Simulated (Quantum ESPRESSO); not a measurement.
# Grüneisen parameters and expansion of Be2C (Fm-3m), part 4 of 8

Aim: how the vibrations of Be2C shift with volume, and the expansion that follows.

Experimental results on record:
- heat capacity C_P per formula unit 43.3 J/mol/K near room temperature (given in “High-Throughput Prediction of Finite-Temperature Properties using the Quasi-Harmonic Approximation”, 2016, arXiv:1603.06924)

Quantum ESPRESSO 7.5; DFT PBE, scalar-relativistic, plane waves, SSSP efficiency pseudopotentials.

So far. Step 3 (Finding the static equilibrium): After the last step pw.x solved the final cell once more on a basis chosen for it, which moves the energy without moving the atoms. Step 4 (Ground state at this cell): On a basis chosen for the relaxed cell the pressure is 0 GPa, small enough for phonons.

The database entry behind the starting cell differs from later determinations by our own check (0.1 to 0.3 % short, probably kX units), so it need not match the best structure at ambient conditions.

**5. Zone-centre response**

In a polar crystal the Born charges and ε∞ give the long-range dipole term that a finite supercell misses. They are those of this k-mesh and were not tested on a denser one; where the gap is small they converge slowly, and the LO modes with them.

Input file ph.in:

```
phonons
&INPUTPH
  prefix = 'x'
  outdir = './tmp'
  fildyn = 'x.dyn'
  tr2_ph = 1.0d-18
  epsil  = .true.
/
0.000000000 0.000000000 0.000000000
```

Input file scf.in:

```
&CONTROL
  calculation = 'scf'
  prefix      = 'x'
  outdir      = './tmp'
  pseudo_dir  = './pseudo'
  tprnfor     = .true.
  tstress     = .true.
/
&SYSTEM
  ibrav       = 0
  nat         = 3
  ntyp        = 2
  ecutwfc     = 60.0
  ecutrho     = 480.0
  occupations = 'fixed'
  nbnd        = 8
/
&ELECTRONS
  conv_thr         = 1.0d-12
  mixing_beta      = 0.7
  electron_maxstep = 100
/
ATOMIC_SPECIES
 Be      9.0122  Be.upf
 C      12.0110  C.upf
CELL_PARAMETERS angstrom
     0.000000000    2.166088157    2.166088157
     2.166088157    0.000000000    2.166088157
     2.166088157    2.166088157    0.000000000
ATOMIC_POSITIONS crystal
 Be     0.250000000   0.250000000   0.250000000
 Be     0.750000000   0.750000000   0.750000000
 C      0.000000000   0.000000000   0.000000000
K_POINTS automatic
 12 12 12 0 0 0
```

The run is started by

```console
$ OMP_NUM_THREADS=1 mpirun -n 8 ph.x -nk 8 -in ph.in > ph.out
```

The program printed:

```text
[banner, memory and clock lines left out]
Program PHONON v.7.5

     ./tmp/x.save/

     file C.upf: wavefunction(s)  2S 2P renormalized

     IMPORTANT: XC functional enforced from input :
     Exchange-correlation= PBE
                           (   1   4   3   4   0   0   0)
     Any further DFT definition will be discarded
     Please, verify this is what you really want

     G-vector sticks info

     Check: negative core charge=   -0.000002
     Reading collected, re-writing distributed wavefunctions in ./tmp/

     Number and degeneracy of irreps per q-point
       N         xq(1)         xq(2)         xq(3)   N irreps
       1   0.000000000   0.000000000   0.000000000       3
        3   3   3

     Calculation of q =    0.0000000   0.0000000   0.0000000

     phonons

     bravais-lattice index     =            0
     lattice parameter (alat)  =       5.7888  a.u.
     unit-cell volume          =     137.1687 (a.u.)^3
     number of atoms/cell      =            3
     number of atomic types    =            2
     kinetic-energy cut-off    =      60.0000  Ry
     charge density cut-off    =     480.0000  Ry
     convergence threshold     =      1.0E-18
     beta                      =       0.7000
     number of iterations used =            4
     Exchange-correlation= PBE
                           (   1   4   3   4   0   0   0)

     celldm(1)=    5.78882  celldm(2)=    0.00000  celldm(3)=    0.00000
     celldm(4)=    0.00000  celldm(5)=    0.00000  celldm(6)=    0.00000

     crystal axes: (cart. coord. in units of alat)
               a(1) = (  0.0000  0.7071  0.7071 )
               a(2) = (  0.7071  0.0000  0.7071 )
               a(3) = (  0.7071  0.7071  0.0000 )

     reciprocal axes: (cart. coord. in units 2 pi/alat)
               b(1) = ( -0.7071  0.7071  0.7071 )
               b(2) = (  0.7071 -0.7071  0.7071 )
               b(3) = (  0.7071  0.7071 -0.7071 )

     Atoms inside the unit cell:

     Cartesian axes

     site n.  atom      mass           positions (alat units)
        1  Be      9.0122   tau(    1) = (    0.35355    0.35355    0.35355  )
        2  Be      9.0122   tau(    2) = (    1.06066    1.06066    1.06066  )
        3  C      12.0110   tau(    3) = (    0.00000    0.00000    0.00000  )

     Computing dynamical matrix for
                    q = (   0.0000000   0.0000000   0.0000000 )

     49 Sym.Ops. (with q -> -q+G )

     G cutoff =  407.4380  (  24309 G-vectors)     FFT grid: ( 45, 45, 45)
     G cutoff =  203.7190  (   8609 G-vectors)  smooth grid: ( 30, 30, 30)
     number of k points=    72
                       cart. coord. in units 2pi/alat
        k(    1) = (   0.0000000   0.0000000   0.0000000), wk =   0.0011574
        k(    2) = (   0.0589256   0.0589256  -0.0589256), wk =   0.0092593
        k(    3) = (   0.1178511   0.1178511  -0.1178511), wk =   0.0092593
        k(    4) = (   0.1767767   0.1767767  -0.1767767), wk =   0.0092593
        k(    5) = (   0.2357023   0.2357023  -0.2357023), wk =   0.0092593
        k(    6) = (   0.2946278   0.2946278  -0.2946278), wk =   0.0092593
        k(    7) = (  -0.3535534  -0.3535534   0.3535534), wk =   0.0046296
        k(    8) = (   0.1178511   0.0000000  -0.0000000), wk =   0.0069444
        k(    9) = (   0.1767767   0.0589256  -0.0589256), wk =   0.0277778
        k(   10) = (   0.2357023   0.1178511  -0.1178511), wk =   0.0277778
        k(   11) = (   0.2946278   0.1767767  -0.1767767), wk =   0.0277778
        k(   12) = (   0.3535534   0.2357023  -0.2357023), wk =   0.0277778
        k(   13) = (  -0.2946278  -0.4124790   0.4124790), wk =   0.0277778
        k(   14) = (  -0.2357023  -0.3535534   0.3535534), wk =   0.0277778
        k(   15) = (  -0.1767767  -0.2946278   0.2946278), wk =   0.0277778
        k(   16) = (  -0.1178511  -0.2357023   0.2357023), wk =   0.0277778
[...]
k(   65) = (  -0.2357023  -0.4714045   0.7071068), wk =   0.0277778
        k(   66) = (  -0.1767767  -0.4124790   0.6481812), wk =   0.0555556
        k(   67) = (  -0.1178511  -0.3535534   0.5892557), wk =   0.0277778
        k(   68) = (  -0.1178511  -0.4714045   0.7071068), wk =   0.0277778
        k(   69) = (  -0.0589256  -0.4124790   0.6481812), wk =   0.0555556
        k(   70) = (   0.0000000  -0.3535534   0.5892557), wk =   0.0277778
        k(   71) = (  -0.7071068   0.2357023   0.0000000), wk =   0.0138889
        k(   72) = (  -0.7071068   0.3535534   0.0000000), wk =   0.0069444

     PseudoPot. # 1 for Be read from file:
     ./pseudo/Be.upf
     Pseudo is Ultrasoft, Zval =  4.0
     Using radial grid of  769 points,  6 beta functions with:
                l(1) =   0
                l(2) =   0
                l(3) =   0
                l(4) =   1
                l(5) =   1
                l(6) =   2
     Q(r) pseudized with 10 coefficients,  rinner =    1.000   1.000   1.000
                                                       1.000   1.000

     PseudoPot. # 2 for C  read from file:
     ./pseudo/C.upf
     Pseudo is Projector augmented-wave + core cor, Zval =  4.0
     Shape of augmentation charge: PSQ
     Using radial grid of 1073 points,  4 beta functions with:
                l(1) =   0
                l(2) =   0
                l(3) =   1
                l(4) =   1
     Q(r) pseudized with 0 coefficients

     Mode symmetry, O_h (m-3m)  point group:

     Electric field:
     Dielectric constant
     Born effective charges as d Force / d E

     Atomic displacements:
     There are    3 irreducible representations

     Representation     1      3 modes -  To be done

     Representation     2      3 modes -  To be done

     Representation     3      3 modes -  To be done

     Alpha used in Ewald sum =   2.8000

     Electric Fields Calculation

      thresh= 1.000E-02 alpha_mix =  0.700 |ddv_scf|^2 =  4.728E-08

      thresh= 2.174E-05 alpha_mix =  0.700 |ddv_scf|^2 =  8.801E-10

      thresh= 2.967E-06 alpha_mix =  0.700 |ddv_scf|^2 =  7.548E-11

      thresh= 8.688E-07 alpha_mix =  0.700 |ddv_scf|^2 =  2.267E-13

      thresh= 4.762E-08 alpha_mix =  0.700 |ddv_scf|^2 =  1.059E-15

      thresh= 3.254E-09 alpha_mix =  0.700 |ddv_scf|^2 =  1.191E-17

      thresh= 3.451E-10 alpha_mix =  0.700 |ddv_scf|^2 =  4.958E-19

     End of electric fields calculation

          Dielectric constant in cartesian axis

          (       6.986946960       0.000000000      -0.000000000 )
          (       0.000000000       6.986946960       0.000000000 )
          (      -0.000000000       0.000000000       6.986946960 )

          Effective charges (d Force / dE) in cartesian axis without acoustic sum rule applied (asr)

           atom    1  Be    Mean Z*:        1.53649
      Ex  (        1.53649       -0.00000       -0.00000 )
      Ey  (       -0.00000        1.53649       -0.00000 )
      Ez  (       -0.00000       -0.00000        1.53649 )
           atom    2  Be    Mean Z*:        1.53649
      Ex  (        1.53649        0.00000       -0.00000 )
      Ey  (       -0.00000        1.53649       -0.00000 )
      Ez  (       -0.00000       -0.00000        1.53649 )
           atom    3  C     Mean Z*:       -3.07369
      Ex  (       -3.07369        0.00000       -0.00000 )
      Ey  (        0.00000       -3.07369        0.00000 )
      Ez  (        0.00000       -0.00000       -3.07369 )

          Effective charges Sum: Mean:       -0.00071
             -0.00071        0.00000       -0.00000
              0.00000       -0.00071       -0.00000
             -0.00000       -0.00000       -0.00071

          Effective charges (d Force / dE) in cartesian axis with asr applied:
           atom    1  Be    Mean Z*:        1.53673
      E*x (        1.53673       -0.00000        0.00000 )
      E*y (       -0.00000        1.53673       -0.00000 )
      E*z (       -0.00000        0.00000        1.53673 )
           atom    2  Be    Mean Z*:        1.53673
      E*x (        1.53673       -0.00000        0.00000 )
      E*y (       -0.00000        1.53673       -0.00000 )
      E*z (        0.00000        0.00000        1.53673 )
           atom    3  C     Mean Z*:       -3.07346
      E*x (       -3.07346        0.00000       -0.00000 )
      E*y (        0.00000       -3.07346        0.00000 )
      E*z (        0.00000       -0.00000       -3.07346 )

     Representation #   1 modes #   1   2   3

     Self-consistent Calculation

      thresh= 1.000E-02 alpha_mix =  0.700 |ddv_scf|^2 =  2.491E-07

      thresh= 4.991E-05 alpha_mix =  0.700 |ddv_scf|^2 =  4.900E-09

      thresh= 7.000E-06 alpha_mix =  0.700 |ddv_scf|^2 =  2.109E-10

      thresh= 1.452E-06 alpha_mix =  0.700 |ddv_scf|^2 =  4.974E-13

      thresh= 7.053E-08 alpha_mix =  0.700 |ddv_scf|^2 =  1.236E-15

      thresh= 3.516E-09 alpha_mix =  0.700 |ddv_scf|^2 =  4.884E-17

      thresh= 6.989E-10 alpha_mix =  0.700 |ddv_scf|^2 =  1.685E-19

     End of self-consistent calculation

     Convergence has been achieved

     Representation #   2 modes #   4   5   6

     Self-consistent Calculation

      thresh= 1.000E-02 alpha_mix =  0.700 |ddv_scf|^2 =  1.182E-07

      thresh= 3.437E-05 alpha_mix =  0.700 |ddv_scf|^2 =  2.073E-09

[...]
End of self-consistent calculation

     Convergence has been achieved

     Representation #   3 modes #   7   8   9

     Self-consistent Calculation

      thresh= 1.000E-02 alpha_mix =  0.700 |ddv_scf|^2 =  1.372E-07

      thresh= 3.704E-05 alpha_mix =  0.700 |ddv_scf|^2 =  6.097E-09

      thresh= 7.809E-06 alpha_mix =  0.700 |ddv_scf|^2 =  1.636E-10

      thresh= 1.279E-06 alpha_mix =  0.700 |ddv_scf|^2 =  6.165E-12

      thresh= 2.483E-07 alpha_mix =  0.700 |ddv_scf|^2 =  1.477E-14

      thresh= 1.215E-08 alpha_mix =  0.700 |ddv_scf|^2 =  7.298E-17

      thresh= 8.543E-10 alpha_mix =  0.700 |ddv_scf|^2 =  7.110E-18

      thresh= 2.666E-10 alpha_mix =  0.700 |ddv_scf|^2 =  6.715E-21

     End of self-consistent calculation

     Convergence has been achieved

     Number of q in the star =    1
     List of q in the star:
          1   0.000000000   0.000000000   0.000000000

          Dielectric constant in cartesian axis

          (       6.986946960       0.000000000      -0.000000000 )
          (       0.000000000       6.986946960       0.000000000 )
          (      -0.000000000       0.000000000       6.986946960 )

          Effective charges (d Force / dE) in cartesian axis without acoustic sum rule applied (asr)

           atom    1  Be    Mean Z*:        1.53649
      Ex  (        1.53649       -0.00000       -0.00000 )
      Ey  (       -0.00000        1.53649       -0.00000 )
      Ez  (       -0.00000       -0.00000        1.53649 )
           atom    2  Be    Mean Z*:        1.53649
      Ex  (        1.53649        0.00000       -0.00000 )
      Ey  (       -0.00000        1.53649       -0.00000 )
      Ez  (       -0.00000       -0.00000        1.53649 )
           atom    3  C     Mean Z*:       -3.07369
      Ex  (       -3.07369        0.00000       -0.00000 )
      Ey  (        0.00000       -3.07369        0.00000 )
      Ez  (        0.00000       -0.00000       -3.07369 )

          Effective charges Sum: Mean:       -0.00071
             -0.00071        0.00000       -0.00000
              0.00000       -0.00071       -0.00000
             -0.00000       -0.00000       -0.00071

          Effective charges (d Force / dE) in cartesian axis with asr applied:
           atom    1  Be    Mean Z*:        1.53673
      E*x (        1.53673       -0.00000        0.00000 )
      E*y (       -0.00000        1.53673       -0.00000 )
      E*z (       -0.00000        0.00000        1.53673 )
           atom    2  Be    Mean Z*:        1.53673
      E*x (        1.53673       -0.00000        0.00000 )
      E*y (       -0.00000        1.53673       -0.00000 )
      E*z (        0.00000        0.00000        1.53673 )
           atom    3  C     Mean Z*:       -3.07346
      E*x (       -3.07346        0.00000       -0.00000 )
      E*y (        0.00000       -3.07346        0.00000 )
      E*z (        0.00000       -0.00000       -3.07346 )

     Diagonalizing the dynamical matrix

     q = (    0.000000000   0.000000000   0.000000000 )

 **************************************************************************
     freq (    1) =      -0.375413 [THz] =     -12.522429 [cm-1]
     freq (    2) =      -0.375413 [THz] =     -12.522429 [cm-1]
     freq (    3) =      -0.375413 [THz] =     -12.522429 [cm-1]
     freq (    4) =      19.066645 [THz] =     635.994810 [cm-1]
     freq (    5) =      19.066645 [THz] =     635.994810 [cm-1]
     freq (    6) =      19.066645 [THz] =     635.994810 [cm-1]
     freq (    7) =      20.896262 [THz] =     697.024272 [cm-1]
     freq (    8) =      20.896262 [THz] =     697.024272 [cm-1]
     freq (    9) =      20.896262 [THz] =     697.024272 [cm-1]
 **************************************************************************

     Mode symmetry, O_h (m-3m)  point group:

     freq (   1-   3) =        -12.5  [cm-1]   --> T_1u G_15  G_4- I
     freq (   4-   6) =        636.0  [cm-1]   --> T_1u G_15  G_4- I
     freq (   7-   9) =        697.0  [cm-1]   --> T_2g G_25' G_5+ R
```

The job ended after 76 s (8 MPI ranks of Arm Neoverse V1, shared host; 10 min of CPU time).

ε∞:

```
6.99 0.00 0.00
0.00 6.99 0.00
0.00 0.00 6.99
```

Born charge (rows field, columns displacement), before the sum rule (e), principal values of the symmetric part by kind of site:

```tsv
atom	atoms with these values	low	middle	high	mean
Be1	2	1.54	1.54	1.54	1.54
C3	1	-3.07	-3.07	-3.07	-3.07
```

In full for Be1:

```
1.54 0.00 0.00
0.00 1.54 0.00
0.00 0.00 1.54
```

The Born charges sum to zero within 7.1e-4 e; the rest is removed before use. Acoustic frequencies in this log differ from zero by the error of the sum rule, which ph.x does not impose.

(Part 4 of 8 ends here.)

[Logs are printed without paths, hosts, clocks, repeated set-up lines and the standing remarks that a program may print on its own settings, such as how far it seeks lower states.]

[Hosts, paths, dates, database ids (printed as entryN), source tags and the programs' standing remarks are cut or masked in the printed files.]

[A step with changed settings may run another functional than the one named; its input shows which.]

[Of the runs on displaced cells, only some may be shown.]
